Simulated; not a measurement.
# Phonons of Ca3GeO (Pm-3m) against volume, part 2 of 2

Does Ca3GeO (Pm-3m) expand much on heating, by its phonons?

DFT PBEsol, scalar-relativistic, plane waves, PAW; PAW set soft_1.

So far, highest frequency on the path or at a solved wavevector (cm⁻¹): step 2 (response at finite wavevector) 423.

### Step 4. Phonons at the other volume, volume ratio 0.97

The phonons are repeated at this volume on the same k and q meshes.

Contents of input.yaml:

```yaml
crystal:
  lattice:
    - [4.622482823, 0.0, 0.0]
    - [0.0, 4.622482823, 0.0]
    - [0.0, 0.0, 4.622482823]
  atoms:
    - { symbol: Ca, position: [0.5, 0.5, 0.0] }
    - { symbol: Ca, position: [0.0, 0.5, 0.5] }
    - { symbol: Ca, position: [0.5, 0.0, 0.5] }
    - { symbol: Ge, position: [0.0, 0.0, 0.0] }
    - { symbol: O, position: [0.5, 0.5, 0.5] }
kpoints:
  mp_grid: { grid: [8, 8, 8] }
hamiltonian:
  xc: pbesol
  pseudopotentials: { kind: paw, paw: { folder: soft_1 }, xc_functional: pbe }
scf:
  occupations: { method: methfessel_paxton, width: 0.2 }
output:
  eigenvalues: true
phonons:
  method: dfpt
  qmesh: [4, 4, 4]
  temperatures: { t_max: 1000, t_step: 50 }
  qpath:
    path:
      - [[0.0, 0.0, 0.0], [0.0, 0.5, 0.0], [0.5, 0.5, 0.0], [0.0, 0.0, 0.0], [0.5, 0.5, 0.5], [0.0, 0.5, 0.0]]
      - [[0.5, 0.5, 0.5], [0.5, 0.5, 0.0]]
    npoints: 10
```

Command:

```sh
> dft run input.yaml --threads 4 --pin off --max-ram 10240MiB --backend cpu --events-out ev --progress --plain --runs-dir out
```

Numbers of over 12 decimals in the logs are rounded to 6 here.

What it wrote:

```text
[...]
Crystal: 5 atoms, lattice volume = 98.770 Å³
Basis set: ecut = 420 eV, 1935 PW (Γ), exchange–correlation on 64×64×64 points (8 copies of the dense FFT grid, shifted against one another)
Bands: 30, of which v1, the nominal top of the filled ones, is band 25 counted from 1 (24 counted from 0)
Symmetry: 48 space group operations
k-points: 35 of 512
[...]
SCF iter   1: F=—  HF=-10203.515340 eV  |F-HF|=—  |Δ(HF+E_count)|=         —  Δρ=1.08e-1  dr2=1.20e1  ethr=3.10e-3  ⟨swp⟩=8.3  Hψ=11164  notcnv=0
[...]
SCF iter  10: F=-10201.140241 eV  HF=-10201.140241 eV  |F-HF|=0.00e0  |Δ(HF+E_count)|=  3.46e-11  S|Δr|=    0.00e0  Δρ=1.17e-7  dr2=9.69e-12  ethr=1.00e-12  ⟨swp⟩=10.5  Hψ=7737  notcnv=0
SCF 1 converged in 10 iterations: F = -10201.140241 eV  dr2 = 9.69e-12
[...]
SCF iter   4: F=-10201.140241 eV  HF=-10201.140241 eV  |F-HF|=0.00e0  |Δ(HF+E_count)|=    0.00e0  S|Δr|=    0.00e0  Δρ=8.04e-8  dr2=3.99e-12  ethr=1.00e-12  ⟨swp⟩=2.2  Hψ=2070  notcnv=0
SCF 2 converged in 4 iterations: F = -10201.140241 eV  dr2 = 3.99e-12
phonons: the bands overlap, so this run is a metal and interpolates without the dipole-dipole term. If the crystal is really an insulator or semiconductor, its LO-TO splitting is missing
NSCF: frozen V_eff on 35 k-points
[...]
SCF converged after 10 iterations
[...]
Free energy (F): -10201.140241 eV
[...]
Internal energy: -10201.140761 eV  (E = F + TS)
E sigma→0 (E₀):  -10201.140371 eV
Entropy (-TS):   0.000520 eV (0.104 meV/atom)
Fermi energy:    9.705512 eV
[...]
--- Band table (eV; the first three rows and the last of 35) ---
  k-point 0: bands = [... 21 lower, 5.3875, 9.6603, 9.6603, 9.8114, 9.8114, 9.8114, 10.3379, 10.3379, ... 6 higher]
  k-point 1: bands = [... 21 lower, 5.3646, 8.6660, 9.4787, 9.4787, 9.7904, 10.3669, 10.3956, 10.7975, ... 6 higher]
  k-point 2: bands = [... 21 lower, 5.3106, 7.5882, 9.1053, 9.1053, 10.1513, 10.5536, 10.8746, 11.5425, ... 6 higher]
  k-point 34: bands = [... 21 lower, 3.8608, 8.2296, 8.2296, 8.2296, 10.8759, 10.8759, 10.8759, 12.5388, ... 6 higher]
[...]
ASR residual: 1.675e-4 → 0.000e0 eV/Å²; symmetrization residual: 4.777e-6 eV/Å²
  ASR residual per site (eV/Å²): 1.67e-4 1.67e-4 1.67e-4 4.67e-5 5.12e-5
[...]
--- Phonons (arbitrary-q DFPT): 10 irreducible q on the 4×4×4 mesh ---
[...]
interpolated dispersion: 62 rows × 15 modes
[...]
```

Wall time 12 min (4 threads of Intel Xeon Platinum 8488C (Sapphire Rapids), shared host); peak memory 3.8 GiB; 46 min of CPU time.

This step gave:

```
sum-rule residual before enforcement                    : 1.67e-4 eV/Å²
lowest frequency on the path                            : -38.86 cm⁻¹
highest frequency on the path or at a solved wavevector : 438.5 cm⁻¹
highest optical mode at the zone centre (no LO-TO term) : 367.8 cm⁻¹
lowest optical zone-centre mode                         : 118.1 cm⁻¹
lowest mode on the q mesh (acoustic modes at Γ apart)   : -38.86 cm⁻¹
```

Frequencies (cm⁻¹) solved at each irreducible wavevector; negative means imaginary. Frequencies by wavevector, by row:

| q in reciprocal lattice units | star | mode 1 | mode 2 | mode 3 | mode 4 | mode 13 | mode 14 | mode 15 |
| --- | --- | --- | --- | --- | --- | --- | --- | --- |
| 0 0 0 | 1 | 0 | 0 | 0 | 118.1 | 367.8 | 367.8 | 367.8 |
| 0 0 0.25 | 6 | 65.4 | 65.4 | 101.7 | 120.3 | 369.6 | 369.6 | 421.5 |
| 0 0 -0.5 | 3 | 103.3 | 103.3 | 104.3 | 104.3 | 371.3 | 371.3 | 438.2 |
| 0 0.25 0.25 | 12 | 78.9 | 87.6 | 115 | 117.7 | 370.3 | 381.3 | 414.1 |
| 0 0.25 -0.5 | 12 | 77.9 | 106.6 | 119.2 | 124.3 | 370.8 | 389.8 | 415.5 |
| 0 -0.5 -0.5 | 3 | -23.7 | 109 | 123.8 | 123.8 | 370.4 | 399.7 | 399.7 |
| 0.25 0.25 0.25 | 8 | 81.3 | 81.3 | 94.9 | 121.1 | 383.5 | 383.5 | 413.2 |
| 0.25 0.25 -0.5 | 12 | 70.1 | 83.9 | 89.8 | 117.2 | 385.9 | 402.7 | 408.2 |
| 0.25 -0.5 -0.5 | 6 | -31.5 | 75.3 | 75.3 | 117.5 | 402.9 | 402.9 | 404.8 |
| -0.5 -0.5 -0.5 | 1 | -38.9 | -38.9 | -38.9 | 122.6 | 406.8 | 406.8 | 406.8 |

The highest optical mode at the zone centre (no LO-TO term) is 367.8 cm⁻¹, +25.3 cm⁻¹ against the base run.

### Step 5. Relaxing at another volume, volume ratio 1.03

The volume is scaled by 1.03 and held; symmetry leaves nothing to relax, so this is a single point. The modes can then be followed against volume.

input.yaml, the sections that differ from step 4:

```yaml
crystal:
  lattice:
    - [4.7158914809, 0.0, 0.0]
    - [0.0, 4.7158914809, 0.0]
    - [0.0, 0.0, 4.7158914809]
  atoms:
    - { symbol: Ca, position: [0.5, 0.5, 0.0] }
    - { symbol: Ca, position: [0.0, 0.5, 0.5] }
    - { symbol: Ca, position: [0.5, 0.0, 0.5] }
    - { symbol: Ge, position: [0.0, 0.0, 0.0] }
    - { symbol: O, position: [0.5, 0.5, 0.5] }
output:
  forces: true
  stress: true
  eigenvalues: true
# kpoints, hamiltonian, scf: as in step 4
# phonons: removed
```

What it wrote:

```text
[...]
Crystal: 5 atoms, lattice volume = 104.880 Å³
Basis set: ecut = 420 eV, 2103 PW (Γ), exchange–correlation on 64×64×64 points (8 copies of the dense FFT grid, shifted against one another)
Bands: 30, of which v1, the nominal top of the filled ones, is band 25 counted from 1 (24 counted from 0)
Symmetry: 48 space group operations
[...]
k-points: 35 of 512
[...]
k-point 0: bands = [... 21 lower, 4.7762, 9.0462, 9.0462, 9.1038, 9.1038, 9.1038, 9.7321, 9.7321, ... 1 higher]
  k-point 1: bands = [... 21 lower, 4.7567, 8.0144, 8.8197, 8.8197, 9.1687, 9.6385, 9.7869, 10.1364, ... 1 higher]
  k-point 2: bands = [... 21 lower, 4.7103, 6.9694, 8.4744, 8.4744, 9.5091, 9.9367, 10.0931, 10.8326, ... 1 higher]
  k-point 34: bands = [... 21 lower, 3.4169, 7.5680, 7.5680, 7.5680, 10.1450, 10.1450, 10.1450, 11.7910, ... 1 higher]
[key lines of the parts left out:]
SCF converged after 10 iterations
Free energy (F): -10201.142169 eV
Fermi energy:    9.060210 eV
P = ⅓ Tr σ = -1.7541 GPa (-17.541 kbar)
```

The job ended after 1.6 s (4 threads; peak memory 0.46 GiB; 5.5 s of CPU time).

Numbers from this step:

```
pressure        : -1.754 GPa
volume per atom : 20.98 Å³
```

The run ends at a pressure of -1.75 GPa.

### Step 6. Phonons at the other volume, volume ratio 1.03

The phonons are repeated at this volume on the same k and q meshes.

Edit input.yaml of step 5 so:

```diff
@@ -19,4 +19,11 @@
 output:
-  forces: true
-  stress: true
   eigenvalues: true
+phonons:
+  method: dfpt
+  qmesh: [4, 4, 4]
+  temperatures: { t_max: 1000, t_step: 50 }
+  qpath:
+    path:
+      - [[0.0, 0.0, 0.0], [0.0, 0.5, 0.0], [0.5, 0.5, 0.0], [0.0, 0.0, 0.0], [0.5, 0.5, 0.5], [0.0, 0.5, 0.0]]
+      - [[0.5, 0.5, 0.5], [0.5, 0.5, 0.0]]
+    npoints: 10
```

What it wrote:

```text
[...]
Crystal: 5 atoms, lattice volume = 104.880 Å³
Basis set: ecut = 420 eV, 2103 PW (Γ), exchange–correlation on 64×64×64 points (8 copies of the dense FFT grid, shifted against one another)
Bands: 30, of which v1, the nominal top of the filled ones, is band 25 counted from 1 (24 counted from 0)
Symmetry: 48 space group operations
k-points: 35 of 512
[...]
k-point 34: bands = [... 21 lower, 3.4171, 7.5680, 7.5680, 7.5680, 10.1450, 10.1450, 10.1450, 11.7910, ... 6 higher]
[...]
ASR residual: 4.060e-4 → 0.000e0 eV/Å²; symmetrization residual: 1.355e-6 eV/Å²
  ASR residual per site (eV/Å²): 4.06e-4 4.06e-4 4.06e-4 9.56e-6 3.69e-4
[...]
--- Phonons (arbitrary-q DFPT): 10 irreducible q on the 4×4×4 mesh ---
[...]
interpolated dispersion: 62 rows × 15 modes
[...]
[key lines of the parts left out:]
SCF converged after 11 iterations
Free energy (F): -10201.142169 eV
Fermi energy:    9.060200 eV
```

Run time: 13 min. Hardware: 4 threads; peak memory 4 GiB; 51 min of CPU time.

This step gave:

- sum-rule residual before enforcement: 4.06e-4 eV/Å²
- lowest frequency on the path: -41.60 cm⁻¹
- highest frequency on the path or at a solved wavevector: 408.3 cm⁻¹
- highest optical mode at the zone centre (no LO-TO term): 318.8 cm⁻¹
- lowest optical zone-centre mode: 100.3 cm⁻¹
- lowest mode on the q mesh (acoustic modes at Γ apart): -41.6 cm⁻¹

Frequencies (cm⁻¹) solved at each irreducible wavevector; negative means imaginary. Frequencies by wavevector, by row:

| q in reciprocal lattice units | star | mode 1 | mode 2 | mode 3 | mode 4 | mode 13 | mode 14 | mode 15 |
| --- | --- | --- | --- | --- | --- | --- | --- | --- |
| 0 0 0 | 1 | 0 | 0 | 0 | 100.3 | 318.8 | 318.8 | 318.8 |
| 0 0 0.25 | 6 | 61.9 | 61.9 | 92.3 | 105 | 320.8 | 320.8 | 387.5 |
| 0 0 -0.5 | 3 | 93.8 | 93.8 | 95 | 95 | 322.6 | 322.6 | 408.1 |
| 0 0.25 0.25 | 12 | 71.3 | 82.1 | 106.1 | 106.3 | 321 | 340.1 | 374.6 |
| 0 0.25 -0.5 | 12 | 71.3 | 94.9 | 106.7 | 114.9 | 321.1 | 346 | 381.1 |
| 0 -0.5 -0.5 | 3 | -33.6 | 96 | 112 | 112 | 323.4 | 361.9 | 361.9 |
| 0.25 0.25 0.25 | 8 | 72.2 | 72.2 | 90.3 | 107.9 | 342.2 | 342.2 | 368.9 |
| 0.25 0.25 -0.5 | 12 | 64.8 | 75.5 | 80.7 | 105.2 | 344.7 | 358.3 | 371.9 |
| 0.25 -0.5 -0.5 | 6 | -37.4 | 68.5 | 68.5 | 104.8 | 364.5 | 365.1 | 365.1 |
| -0.5 -0.5 -0.5 | 1 | -41.6 | -41.6 | -41.6 | 110.3 | 369.2 | 369.2 | 369.2 |

The highest optical mode at the zone centre (no LO-TO term) is 318.8 cm⁻¹, -23.7 cm⁻¹ against the base run.

### Step 7. Grüneisen parameters

The Grüneisen parameter of a mode is minus the logarithmic change of its frequency with volume, −d ln ω / d ln V; weighted by heat capacity it gives the expansion.

This step gave:

```
bulk modulus : 63.5 GPa
```

Phonon branches along the path, in cm⁻¹:

| point | branch 1 | branch 2 | branch 3 | branch 4 | branch 12 | branch 13 | branch 14 | branch 15 |
| --- | --- | --- | --- | --- | --- | --- | --- | --- |
| Γ | 0 | 0 | 0 | 109 | 262 | 342 | 342 | 342 |
| halfway | 64 | 64 | 97 | 113 | 273 | 344 | 344 | 404 |
| X | 99 | 99 | 99 | 99 | 276 | 346 | 346 | 423 |
| halfway | 75 | 101 | 113 | 120 | 306 | 345 | 367 | 398 |
| M | -29 | 102 | 118 | 118 | 336 | 345 | 380 | 380 |
| halfway | 75 | 85 | 111 | 112 | 293 | 345 | 360 | 394 |
| Γ | 0 | 0 | 0 | 109 | 262 | 342 | 342 | 342 |
| halfway | 77 | 77 | 93 | 114 | 304 | 362 | 362 | 390 |
| R | -40 | -40 | -40 | 116 | 370 | 388 | 388 | 388 |
| halfway | 68 | 80 | 85 | 111 | 313 | 365 | 380 | 390 |
| X | 99 | 99 | 99 | 99 | 276 | 346 | 346 | 423 |
| jump to R | -40 | -40 | -40 | 116 | 370 | 388 | 388 | 388 |
| halfway | -35 | 72 | 72 | 111 | 332 | 384 | 384 | 384 |
| M | -29 | 102 | 118 | 118 | 336 | 345 | 380 | 380 |

The same for volume x 0.97:

| point | branch 1 | branch 2 | branch 3 | branch 4 | branch 12 | branch 13 | branch 14 | branch 15 |
| --- | --- | --- | --- | --- | --- | --- | --- | --- |
| Γ | 0 | 0 | 0 | 118 | 266 | 368 | 368 | 368 |
| X | 103 | 103 | 104 | 104 | 290 | 371 | 371 | 438 |
| M | -24 | 109 | 124 | 124 | 350 | 370 | 400 | 400 |
| Γ | 0 | 0 | 0 | 118 | 266 | 368 | 368 | 368 |
| R | -39 | -39 | -39 | 123 | 384 | 407 | 407 | 407 |
| X | 103 | 103 | 104 | 104 | 290 | 371 | 371 | 438 |
| R | -39 | -39 | -39 | 123 | 384 | 407 | 407 | 407 |
| M | -24 | 109 | 124 | 124 | 350 | 370 | 400 | 400 |

The same for volume x 1.03:

| point | branch 1 | branch 2 | branch 3 | branch 4 | branch 12 | branch 13 | branch 14 | branch 15 |
| --- | --- | --- | --- | --- | --- | --- | --- | --- |
| Γ | 0 | 0 | 0 | 100 | 258 | 319 | 319 | 319 |
| X | 94 | 94 | 95 | 95 | 262 | 323 | 323 | 408 |
| M | -34 | 96 | 112 | 112 | 320 | 323 | 362 | 362 |
| Γ | 0 | 0 | 0 | 100 | 258 | 319 | 319 | 319 |
| R | -42 | -42 | -42 | 110 | 356 | 369 | 369 | 369 |
| X | 94 | 94 | 95 | 95 | 262 | 323 | 323 | 408 |
| R | -42 | -42 | -42 | 110 | 356 | 369 | 369 | 369 |
| M | -34 | 96 | 112 | 112 | 320 | 323 | 362 | 362 |

### Step 8. What came out

```yaml
bulk_modulus: 63.5 GPa
```

**Reading.** No expansion is given, because modes are imaginary at one volume or more. The highest optical mode at Γ goes from 368 to 319 cm⁻¹ as the cell grows, a Grüneisen parameter of 2.38. Branches are matched by rank, so values near crossings are rough. With no gap, or one that is small against the smearing, the frequencies hang on the k mesh and the smearing, most of all near Kohn anomalies. The PAW files were made for PBE and serve the other functionals too.

[Logs are printed without paths, hosts, clocks, repeated set-up lines and the standing remarks that a program may print on its own settings, such as how far it seeks lower states.]

[Hosts, paths, dates, database ids (printed as entryN), source tags and the programs' standing remarks are cut or masked in the printed files.]
